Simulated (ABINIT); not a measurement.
# BaTe (Fm-3m): G0W0 with ABINIT, start to end, part 2 of 3

How does a plane-wave GW calculation on BaTe (Fm-3m) run from the first input to the gap?

ABINIT 10.8.3; PBE and many-body steps on it, plane waves. Known limits of the many-body steps: not at the basis limit; screening head approximate; coarse k mesh.

So far. Step 2 (Ground state): The gap is indirect, with the least direct gap 0.37 eV higher.

The database entry behind the starting cell differs from later determinations by our own check (about 0.2 % short), so it need not match the best structure at ambient conditions.

## (3) Bands along the symmetry lines

Level of this step: DFT, PBE with spin-orbit coupling, plane waves, norm-conserving pseudopotentials (ABINIT).

The cheap functional maps the bands first; the places of the edges decide which points the dearer methods must see.

run.abi

```
acell 3*1.0 Angstrom
rprim 
  -0.000000000000 3.493000000000 3.493000000000
  3.493000000000 -0.000000000000 3.493000000000
  3.493000000000 3.493000000000 -0.000000000000
ntypat 2
znucl 56 52
natom 2
typat 1 2
xred 
  0.000000000000 0.000000000000 0.000000000000
  0.500000000000 0.500000000000 0.500000000000
pp_dirpath "pseudos"
pseudos "Ba.upf, Te.upf"
ecut 39
nspinor 2
iscf -2
irdden 1
kptopt 0
nkpt 26
kpt 
  0.00000000 0.00000000 0.00000000
  0.12500000 0.00000000 0.12500000
  0.25000000 0.00000000 0.25000000
  0.37500000 0.00000000 0.37500000
  0.50000000 0.00000000 0.50000000
  0.53125000 0.06250000 0.53125000
  0.56250000 0.12500000 0.56250000
  0.59375000 0.18750000 0.59375000
  0.62500000 0.25000000 0.62500000
  0.37500000 0.37500000 0.75000000
  0.28125000 0.28125000 0.56250000
  0.18750000 0.18750000 0.37500000
  0.09375000 0.09375000 0.18750000
  0.00000000 0.00000000 0.00000000
  0.12500000 0.12500000 0.12500000
  0.25000000 0.25000000 0.25000000
  0.37500000 0.37500000 0.37500000
  0.50000000 0.50000000 0.50000000
  0.50000000 0.43750000 0.56250000
  0.50000000 0.37500000 0.62500000
  0.50000000 0.31250000 0.68750000
  0.50000000 0.25000000 0.75000000
  0.50000000 0.18750000 0.68750000
  0.50000000 0.12500000 0.62500000
  0.50000000 0.06250000 0.56250000
  0.50000000 0.00000000 0.50000000
istwfk *1
nband 50
nbdbuf 6
tolwfr 1e-08
nstep 40
prtwf 0
prtvol 0
indata_prefix "in"
outdata_prefix "out"
tmpdata_prefix "tmp"
```

Run with:

```sh
$ OMP_NUM_THREADS=1 mpirun -n 4 abinit run.abi > log
```

Numbers of over 12 decimals in the logs are rounded to 6 here.

Output:

```text
.Version 10.8.3 of ABINIT. v10.8.2 released Aug 2026.

 Symmetries : space group Fm -3 m (#225); Bravais cF (face-center cubic)
[... echo of the input left out ...]
== DATASET  1 ==================================================================
-   mpi_nproc: 4, omp_nthreads: 1 (-1 if OMP is not activated)

--- !DatasetInfo
iteration_state: {dtset: 1, }
dimensions: {natom: 2, nkpt: 26, mband: 50, nsppol: 1, nspinor: 2, nspden: 1, mpw: 6735, }
cutoff_energies: {ecut:  39.0, pawecutdg:  -1.0, }
electrons: {nelect:   3.40000000E+01, charge:   0.00000000E+00, occopt:   1.00000000E+00, tsmear:   1.00000000E-02, }

 Real(R)+Recip(G) space primitive vectors, cartesian coordinates (Bohr,Bohr^-1):
 R(1)=  0.0000000  6.6008134  6.6008134  G(1)= -0.0757482  0.0757482  0.0757482
 R(2)=  6.6008134  0.0000000  6.6008134  G(2)=  0.0757482 -0.0757482  0.0757482
 R(3)=  6.6008134  6.6008134  0.0000000  G(3)=  0.0757482  0.0757482 -0.0757482
 Unit cell volume ucvol=  5.7520461E+02 bohr^3
 Angles (23,13,12)=  6.00000000E+01  6.00000000E+01  6.00000000E+01 degrees

 getcut: wavevector=  0.0000  0.0000  0.0000  ngfft=  54  54  54
         ecut(hartree)=     39.000   => boxcut(ratio)=   2.05841

--- Pseudopotential description ------------------------------------------------
- Ba Generated using ONCVPSP code by D. R. Hamann
- 56.00000  10.00000  180507                  znucl, zion, pspdat
12 -101130 2 -1 1958                          pspcod,pspxc,lmax,lloc,mmax
     nproj     2     4     3     0
     spin-orbit psp
        nprojso     4     4     0
  pspatm : epsatm=   23.17990208
         --- l  ekb(1:nproj) -->
             0    0.627027    6.525432
             1    5.289661    0.530858    0.033354    0.000303
             2    4.560069    0.932858    0.004706
  spin-orbit 1   -0.551468    0.444043    0.109862   -0.004219
  spin-orbit 2    0.300955   -0.056843    0.023348   -0.000046
 pspatm: atomic psp has been read  and splines computed

- Te Generated using ONCVPSP code by D. R. Hamann
- 52.00000  24.00000  180506                  znucl, zion, pspdat
12 -101130 2 -1 1324                          pspcod,pspxc,lmax,lloc,mmax
     nproj     2     4     2     0
     spin-orbit psp
        nprojso     4     4     0
  pspatm : epsatm=   29.25368682
         --- l  ekb(1:nproj) -->
             0   -0.390379    9.116819
             1    3.247198   -0.734078    0.001154   -0.000653
             2   -3.345255   -0.978120
  spin-orbit 1    0.640020   -0.070179    0.052920   -0.003021
  spin-orbit 2    0.069297    0.023186   -0.000392   -0.000053
 pspatm: atomic psp has been read  and splines computed

--------------------------------------------------------------------------------

================================================================================
 prteigrs : about to open file out_EIG
 Non-SCF case, kpt    1 (  0.00000  0.00000  0.00000), residuals and eigenvalues=
[...]
1.48E-04  4.39E-04
[...]
Non-SCF case, kpt    3 (  0.25000  0.00000  0.25000), residuals and eigenvalues=
[...]
Non-SCF case, kpt   25 (  0.50000  0.06250  0.56250), residuals and eigenvalues=
[...]
Non-SCF case, kpt   26 (  0.50000  0.00000  0.50000), residuals and eigenvalues=
[...]
3.3575E-01  3.3575E-01  3.4403E-01  3.4403E-01  3.7739E-01  3.7739E-01
  3.8459E-01  3.8459E-01  3.8577E-01  3.8577E-01  4.5726E-01  4.5726E-01
[...]
--- !ResultsGS
iteration_state: {dtset: 1, }
comment   : Summary of ground state results
lattice_vectors:
- [ -0.0000000,   6.6008134,   6.6008134, ]
- [  6.6008134,  -0.0000000,   6.6008134, ]
- [  6.6008134,   6.6008134,  -0.0000000, ]
lattice_lengths: [   9.33496,    9.33496,    9.33496, ]
lattice_angles: [ 60.000,  60.000,  60.000, ] # degrees, (23, 13, 12)
lattice_volume:   5.7520461E+02
convergence: {deltae:  0.000E+00, res2:  0.000E+00, residm:  9.997E-09, diffor:  0.000E+00, }
etotal    :  -3.09335956E+02
entropy   :   0.00000000E+00
fermie    :   1.81346193E-01
cartesian_stress_tensor: null
pressure_GPa: null
xred      :
- [  0.0000E+00,   0.0000E+00,   0.0000E+00, Ba]
- [  5.0000E-01,   5.0000E-01,   5.0000E-01, Te]
cartesian_forces: null
force_length_stats: {min: null, max: null, mean: null, }

 Integrated electronic density in atomic spheres:
 ------------------------------------------------
 Atom  Sphere_radius  Integrated_density
    1        2.00000          5.24905114
    2        2.00000         19.97232952
================================================================================

 ----iterations are completed or convergence reached----

 Mean square residual over all n,k,spin=   42.932E-10; max=  99.974E-10
 reduced coordinates (array xred) for    2 atoms
       0.000000000000      0.000000000000      0.000000000000
       0.500000000000      0.500000000000      0.500000000000

 cartesian coordinates (angstrom) at end:
    1      0.000000     0.000000     0.000000
    2      3.493000     3.493000     3.493000
 length scales=  1.889726125908  1.889726125908  1.889726125908 bohr
              =  1.000000000000  1.000000000000  1.000000000000 angstroms
 prteigrs : about to open file out_EIG
 Eigenvalues (hartree) for nkpt=  26  k points:
 kpt#   1, nband= 50, wtk=  1.00000, kpt=  0.0000  0.0000  0.0000 (reduced coord)
[...]
kpt#   2, nband= 50, wtk=  1.00000, kpt=  0.1250  0.0000  0.1250 (reduced coord)
[...]
kpt#   3, nband= 50, wtk=  1.00000, kpt=  0.2500  0.0000  0.2500 (reduced coord)
[...]
kpt#  25, nband= 50, wtk=  1.00000, kpt=  0.5000  0.0625  0.5625 (reduced coord)
[...]
0.53650    0.53953
 kpt#  26, nband= 50, wtk=  1.00000, kpt=  0.5000  0.0000  0.5000 (reduced coord)
[...]
0.16779    0.16779    0.22768    0.22768    0.33575    0.33575    0.34403    0.34403
   0.37739    0.37739    0.38459    0.38459    0.38577    0.38577    0.45726    0.45726
   0.54138    0.54687

== END DATASET(S) ==============================================================
================================================================================

 -outvars: echo values of variables after computation  --------
            nband          50
             nkpt          26
          spgroup         225
 [... the other variables as echoed above ...]

 Calculation completed.
```

It took 2 min on 4 MPI ranks of Intel Xeon Platinum 8375C at 2.90GHz (Ice Lake), shared host; peak memory 0.64 GiB; 7.9 min of CPU time.

This step gave:

| Item | Value |
| --- | --- |
| gap | 1.261 eV |
| k of the valence top | 0, 0, 0 |
| k of the conduction bottom | 0.5, 0, 0.5 |
| least direct gap | 1.630 eV |

The gap is 1.261 eV, as in the run before at this level.

The electronic bands at the labelled points (eV, zero at the top of the highest filled band):

```tsv
point	band 31	band 32	band 33	band 34	band 35	band 36	band 37	band 38
Γ	0.00	0.00	0.00	0.00	2.66	2.66	2.66	2.66
halfway	-0.80	-0.80	-0.32	-0.32	1.82	1.82	3.53	3.53
X	-0.88	-0.88	-0.37	-0.37	1.26	1.26	4.20	4.20
halfway	-1.05	-1.05	-0.60	-0.60	1.58	1.58	4.52	4.52
U	-1.27	-1.27	-0.94	-0.94	2.31	2.31	4.74	4.74
jump to K	-1.27	-1.27	-0.94	-0.94	2.31	2.31	4.74	4.74
halfway	-1.21	-1.21	-0.72	-0.72	3.09	3.09	3.34	3.34
Γ	0.00	0.00	0.00	0.00	2.66	2.66	2.66	2.66
halfway	-1.05	-1.05	-0.73	-0.73	2.86	2.86	3.39	3.39
L	-1.55	-1.55	-1.21	-1.21	3.92	3.92	4.49	4.49
halfway	-1.40	-1.40	-1.11	-1.11	3.43	3.43	3.72	3.72
W	-1.15	-1.15	-1.10	-1.10	3.19	3.19	3.32	3.32
halfway	-1.14	-1.14	-0.76	-0.76	1.89	1.89	4.40	4.40
X	-0.88	-0.88	-0.37	-0.37	1.26	1.26	4.20	4.20
```

## (4) Empty states on the mesh, 2×2×2 mesh, 126 bands

The sums over transitions need many empty states on a uniform mesh; this step solves for them.

run.abi

```
acell 3*1.0 Angstrom
rprim 
  -0.000000000000 3.493000000000 3.493000000000
  3.493000000000 -0.000000000000 3.493000000000
  3.493000000000 3.493000000000 -0.000000000000
ntypat 2
znucl 56 52
natom 2
typat 1 2
xred 
  0.000000000000 0.000000000000 0.000000000000
  0.500000000000 0.500000000000 0.500000000000
pp_dirpath "pseudos"
pseudos "Ba.upf, Te.upf"
ecut 39
nspinor 2
ngkpt 2 2 2
nshiftk 1
shiftk 0 0 0
kptopt 1
chksymbreak 0
iscf -2
irdden 1
istwfk *1
nband 126
nbdbuf 10
tolwfr 1e-09
nstep 60
prtvol 0
indata_prefix "in"
outdata_prefix "out"
tmpdata_prefix "tmp"
```

Run with:

```sh
$ OMP_NUM_THREADS=1 mpirun -n 3 abinit run.abi > log
```

Output:

```text
.Version 10.8.3 of ABINIT. v10.8.2 released Aug 2026.

 Symmetries : space group Fm -3 m (#225); Bravais cF (face-center cubic)
[... echo of the input left out ...]
== DATASET  1 ==================================================================
-   mpi_nproc: 3, omp_nthreads: 1 (-1 if OMP is not activated)

--- !DatasetInfo
iteration_state: {dtset: 1, }
dimensions: {natom: 2, nkpt: 3, mband: 126, nsppol: 1, nspinor: 2, nspden: 1, mpw: 6735, }
cutoff_energies: {ecut:  39.0, pawecutdg:  -1.0, }
electrons: {nelect:   3.40000000E+01, charge:   0.00000000E+00, occopt:   1.00000000E+00, tsmear:   1.00000000E-02, }

 Real(R)+Recip(G) space primitive vectors, cartesian coordinates (Bohr,Bohr^-1):
 R(1)=  0.0000000  6.6008134  6.6008134  G(1)= -0.0757482  0.0757482  0.0757482
 R(2)=  6.6008134  0.0000000  6.6008134  G(2)=  0.0757482 -0.0757482  0.0757482
 R(3)=  6.6008134  6.6008134  0.0000000  G(3)=  0.0757482  0.0757482 -0.0757482
 Unit cell volume ucvol=  5.7520461E+02 bohr^3
 Angles (23,13,12)=  6.00000000E+01  6.00000000E+01  6.00000000E+01 degrees

 getcut: wavevector=  0.0000  0.0000  0.0000  ngfft=  54  54  54
         ecut(hartree)=     39.000   => boxcut(ratio)=   2.05841

--- Pseudopotential description ------------------------------------------------
- Ba Generated using ONCVPSP code by D. R. Hamann
- 56.00000  10.00000  180507                  znucl, zion, pspdat
12 -101130 2 -1 1958                          pspcod,pspxc,lmax,lloc,mmax
     nproj     2     4     3     0
     spin-orbit psp
        nprojso     4     4     0
  pspatm : epsatm=   23.17990208
         --- l  ekb(1:nproj) -->
             0    0.627027    6.525432
             1    5.289661    0.530858    0.033354    0.000303
             2    4.560069    0.932858    0.004706
  spin-orbit 1   -0.551468    0.444043    0.109862   -0.004219
  spin-orbit 2    0.300955   -0.056843    0.023348   -0.000046
 pspatm: atomic psp has been read  and splines computed

- Te Generated using ONCVPSP code by D. R. Hamann
- 52.00000  24.00000  180506                  znucl, zion, pspdat
12 -101130 2 -1 1324                          pspcod,pspxc,lmax,lloc,mmax
     nproj     2     4     2     0
     spin-orbit psp
        nprojso     4     4     0
  pspatm : epsatm=   29.25368682
         --- l  ekb(1:nproj) -->
             0   -0.390379    9.116819
             1    3.247198   -0.734078    0.001154   -0.000653
             2   -3.345255   -0.978120
  spin-orbit 1    0.640020   -0.070179    0.052920   -0.003021
  spin-orbit 2    0.069297    0.023186   -0.000392   -0.000053
 pspatm: atomic psp has been read  and splines computed

--------------------------------------------------------------------------------

================================================================================
 prteigrs : about to open file out_EIG
 Non-SCF case, kpt    1 (  0.00000  0.00000  0.00000), residuals and eigenvalues=
  5.18E-10  5.31E-10  3.63E-10  4.66E-10  4.64E-10  3.19E-10  5.00E-10  6.55E-10
  8.77E-11  1.71E-10  8.16E-10  6.83E-10  9.85E-11  1.16E-10  5.29E-10  6.70E-10
  7.45E-11  7.84E-10  2.56E-10  6.22E-10  2.11E-10  3.58E-10  1.94E-10  3.87E-10
[...]
1.16E-09  2.19E-09  8.16E-10  8.11E-10  6.20E-07  7.50E-07
 -5.6179E+00 -5.6179E+00 -4.0304E+00 -4.0304E+00 -3.6734E+00 -3.6734E+00
 -3.6734E+00 -3.6734E+00 -1.1421E+00 -1.1421E+00 -1.1421E+00 -1.1421E+00
[...]
1.2536E+00  1.2536E+00  1.2553E+00  1.2553E+00  1.2952E+00  1.2953E+00
 prteigrs : prtvol=0 or 1, do not print more k-points.

--- !ResultsGS
iteration_state: {dtset: 1, }
comment   : Summary of ground state results
lattice_vectors:
- [ -0.0000000,   6.6008134,   6.6008134, ]
- [  6.6008134,  -0.0000000,   6.6008134, ]
- [  6.6008134,   6.6008134,  -0.0000000, ]
lattice_lengths: [   9.33496,    9.33496,    9.33496, ]
lattice_angles: [ 60.000,  60.000,  60.000, ] # degrees, (23, 13, 12)
lattice_volume:   5.7520461E+02
convergence: {deltae:  0.000E+00, res2:  0.000E+00, residm:  9.967E-10, diffor:  0.000E+00, }
etotal    :  -3.09335956E+02
entropy   :   0.00000000E+00
fermie    :   1.81346193E-01
cartesian_stress_tensor: null
pressure_GPa: null
xred      :
- [  0.0000E+00,   0.0000E+00,   0.0000E+00, Ba]
- [  5.0000E-01,   5.0000E-01,   5.0000E-01, Te]
cartesian_forces: null
force_length_stats: {min: null, max: null, mean: null, }

 Integrated electronic density in atomic spheres:
 ------------------------------------------------
 Atom  Sphere_radius  Integrated_density
    1        2.00000          5.24905114
    2        2.00000         19.97232952
================================================================================

 ----iterations are completed or convergence reached----

 Mean square residual over all n,k,spin=   43.547E-11; max=  99.667E-11
 reduced coordinates (array xred) for    2 atoms
       0.000000000000      0.000000000000      0.000000000000
       0.500000000000      0.500000000000      0.500000000000

 cartesian coordinates (angstrom) at end:
    1      0.000000     0.000000     0.000000
    2      3.493000     3.493000     3.493000
 length scales=  1.889726125908  1.889726125908  1.889726125908 bohr
              =  1.000000000000  1.000000000000  1.000000000000 angstroms
 prteigrs : about to open file out_EIG
 Eigenvalues (hartree) for nkpt=   3  k points:
 kpt#   1, nband=126, wtk=  0.12500, kpt=  0.0000  0.0000  0.0000 (reduced coord)
[...]
1.15275    1.15275    1.18294    1.18294    1.18294    1.18294    1.18294    1.18294
   1.24292    1.24292    1.24436    1.24436    1.24436    1.24436    1.25360    1.25360
   1.25360    1.25360    1.25526    1.25526    1.29519    1.29532
 prteigrs : prtvol=0 or 1, do not print more k-points.

== END DATASET(S) ==============================================================
================================================================================

 -outvars: echo values of variables after computation  --------
            nband         126
             nkpt           3
          spgroup         225
 [... the other variables as echoed above ...]

 Calculation completed.
```

Elapsed: 81 s, on 3 MPI ranks; peak memory 0.4 GiB; 4 min of CPU time.

This step gave:

```yaml
gap: 1.261 eV
k_of_the_valence_top: 0, 0, 0
k_of_the_conduction_bottom: 0.5, 0.5, 0
least_direct_gap: 1.630 eV
k_points_computed: 3
lowest_point_of_the_top_converged_band_above_the_valence_top: 28.82 eV
```

On this mesh the gap is 1.261 eV.

## (5) Screening, 2×2×2 mesh, 116 bands, screening to 98 eV

The RPA dielectric matrix is built and inverted for each q.

This step: RPA screening on PBE with spin-orbit coupling, plane waves, norm-conserving pseudopotentials.

Edit run.abi of step 4 so:

```diff
@@ -21,10 +21,11 @@
 chksymbreak 0
-iscf -2
-irdden 1
 istwfk *1
-nband 126
-nbdbuf 10
-tolwfr 1e-09
-nstep 60
-prtvol 0
+occopt 1
+irdwfk 1
+optdriver 3
+nband 116
+ecuteps 3.6
+inclvkb 0
+awtr 1
+symchi 1
 indata_prefix "in"
```

Run with:

```sh
$ OMP_NUM_THREADS=1 mpirun -n 4 abinit run.abi > log
```

Output:

```text
.Version 10.8.3 of ABINIT. v10.8.2 released Aug 2026.

 Symmetries : space group Fm -3 m (#225); Bravais cF (face-center cubic)
[... echo of the input left out ...]
== DATASET  1 ==================================================================
-   mpi_nproc: 4, omp_nthreads: 1 (-1 if OMP is not activated)

--- !DatasetInfo
iteration_state: {dtset: 1, }
dimensions: {natom: 2, nkpt: 3, mband: 116, nsppol: 1, nspinor: 2, nspden: 1, mpw: 6735, }
cutoff_energies: {ecut:  39.0, pawecutdg:  -1.0, }
electrons: {nelect:   3.40000000E+01, charge:   0.00000000E+00, occopt:   1.00000000E+00, tsmear:   1.00000000E-02, }

 SCREENING: Calculation of the susceptibility and dielectric matrices

 Based on a program developped by R.W. Godby, V. Olevano, G. Onida, and L. Reining.
 Incorporated in ABINIT by V. Olevano, G.-M. Rignanese, and M. Torrent.
.Using double precision arithmetic ; gwpc =  8

[... cell and pseudopotentials left out ...]
--------------------------------------------------------------------------------

 ==== K-mesh for the wavefunctions ====
 Number of points in the irreducible wedge :     3
[... list of points left out ...]
 Together with 48 symmetry operations and time-reversal symmetry
 yields     8 points in the full Brillouin Zone.

 ==== Q-mesh for the screening function ====
 Number of points in the irreducible wedge :     3
[... list of points left out ...]
 Together with 48 symmetry operations and time-reversal symmetry
 yields     8 points in the full Brillouin Zone.

 setmesh: FFT mesh size selected  =    36x   36x   36
          total number of points  =        46656

 vcoul_init : cutoff-mode = AUXILIARY_FUNCTION
 q-points for optical limit:   1
     1)      0.000010    0.000020    0.000030

- screening: taking advantage of time-reversal symmetry
- Maximum band index for partially occupied states nbvw = 34
- Remaining bands to be divided among processors   nbcw = 82
- Number of bands treated by each node ~20

 Number of electrons calculated from density =   34.0000; Expected =   34.0000
 average of density, n =  0.059109
 r_s =    1.5925
 omega_plasma =   23.4522 [eV]

 calculating chi0 at frequencies [eV] :
  1    0.000000E+00    0.000000E+00
  2    0.000000E+00    2.345222E+01

--------------------------------------------------------------------------------
  q-point number  1        q = ( 0.000000, 0.000000, 0.000000) [r.l.u.]
--------------------------------------------------------------------------------
[... chi0 elements left out ...]
 For q-point:  0.000010 0.000020 0.000030
  dielectric constant =  13.2044
  dielectric constant without local fields =  16.0287

  Average fulfillment of the sum rule on Im[epsilon] for q-point    1 :     38.96  [%]
[... wings left out ...]
  q-point number  2        q = ( 0.500000, 0.000000, 0.000000) [r.l.u.]
--------------------------------------------------------------------------------
[... chi0 elements left out ...]
  Average fulfillment of the sum rule on Im[epsilon] for q-point    2 :     46.30  [%]

 [... 1 further q-points ...]
```

Wall time 19 s (4 MPI ranks); peak memory 1.5 GiB.

This step gave:

| Quantity | Value |
| --- | --- |
| ε∞ with local fields, on this mesh, along the program's q direction | 13.20 |
| the same without local fields | 16.03 |
| plasma frequency | 23.45 eV |
| plane waves in the screening matrix | 169 |

Local fields lower ε∞ by 18 %. On a Γ-centred mesh this coarse the value itself is usually too large, while a short band sum pulls it down.

[end of part 2 of 3]

[Paths, hosts, dates, memory and timing lines, banners, echoed tables and standing remarks are left out of the program output.]

[Logs are printed without paths, hosts, clocks, repeated set-up lines and the standing remarks that a program may print on its own settings, such as how far it seeks lower states.]

[Runs of the session that timed out or met a known fault of the program may be left out.]

[Hosts, paths, dates, database ids (printed as entryN), source tags and the programs' standing remarks are cut or masked in the printed files.]

[G0W0 gaps are taken among the corrected bands and points alone; a level outside them can change the order at an edge.]

[Where the unnamed code stands beside ABINIT at settings called matched, ABINIT's density can come from a denser mesh and the files from another edition; pairs whose starting gaps differed by over 0.03 eV were left out, so agreement reads better than it is.]
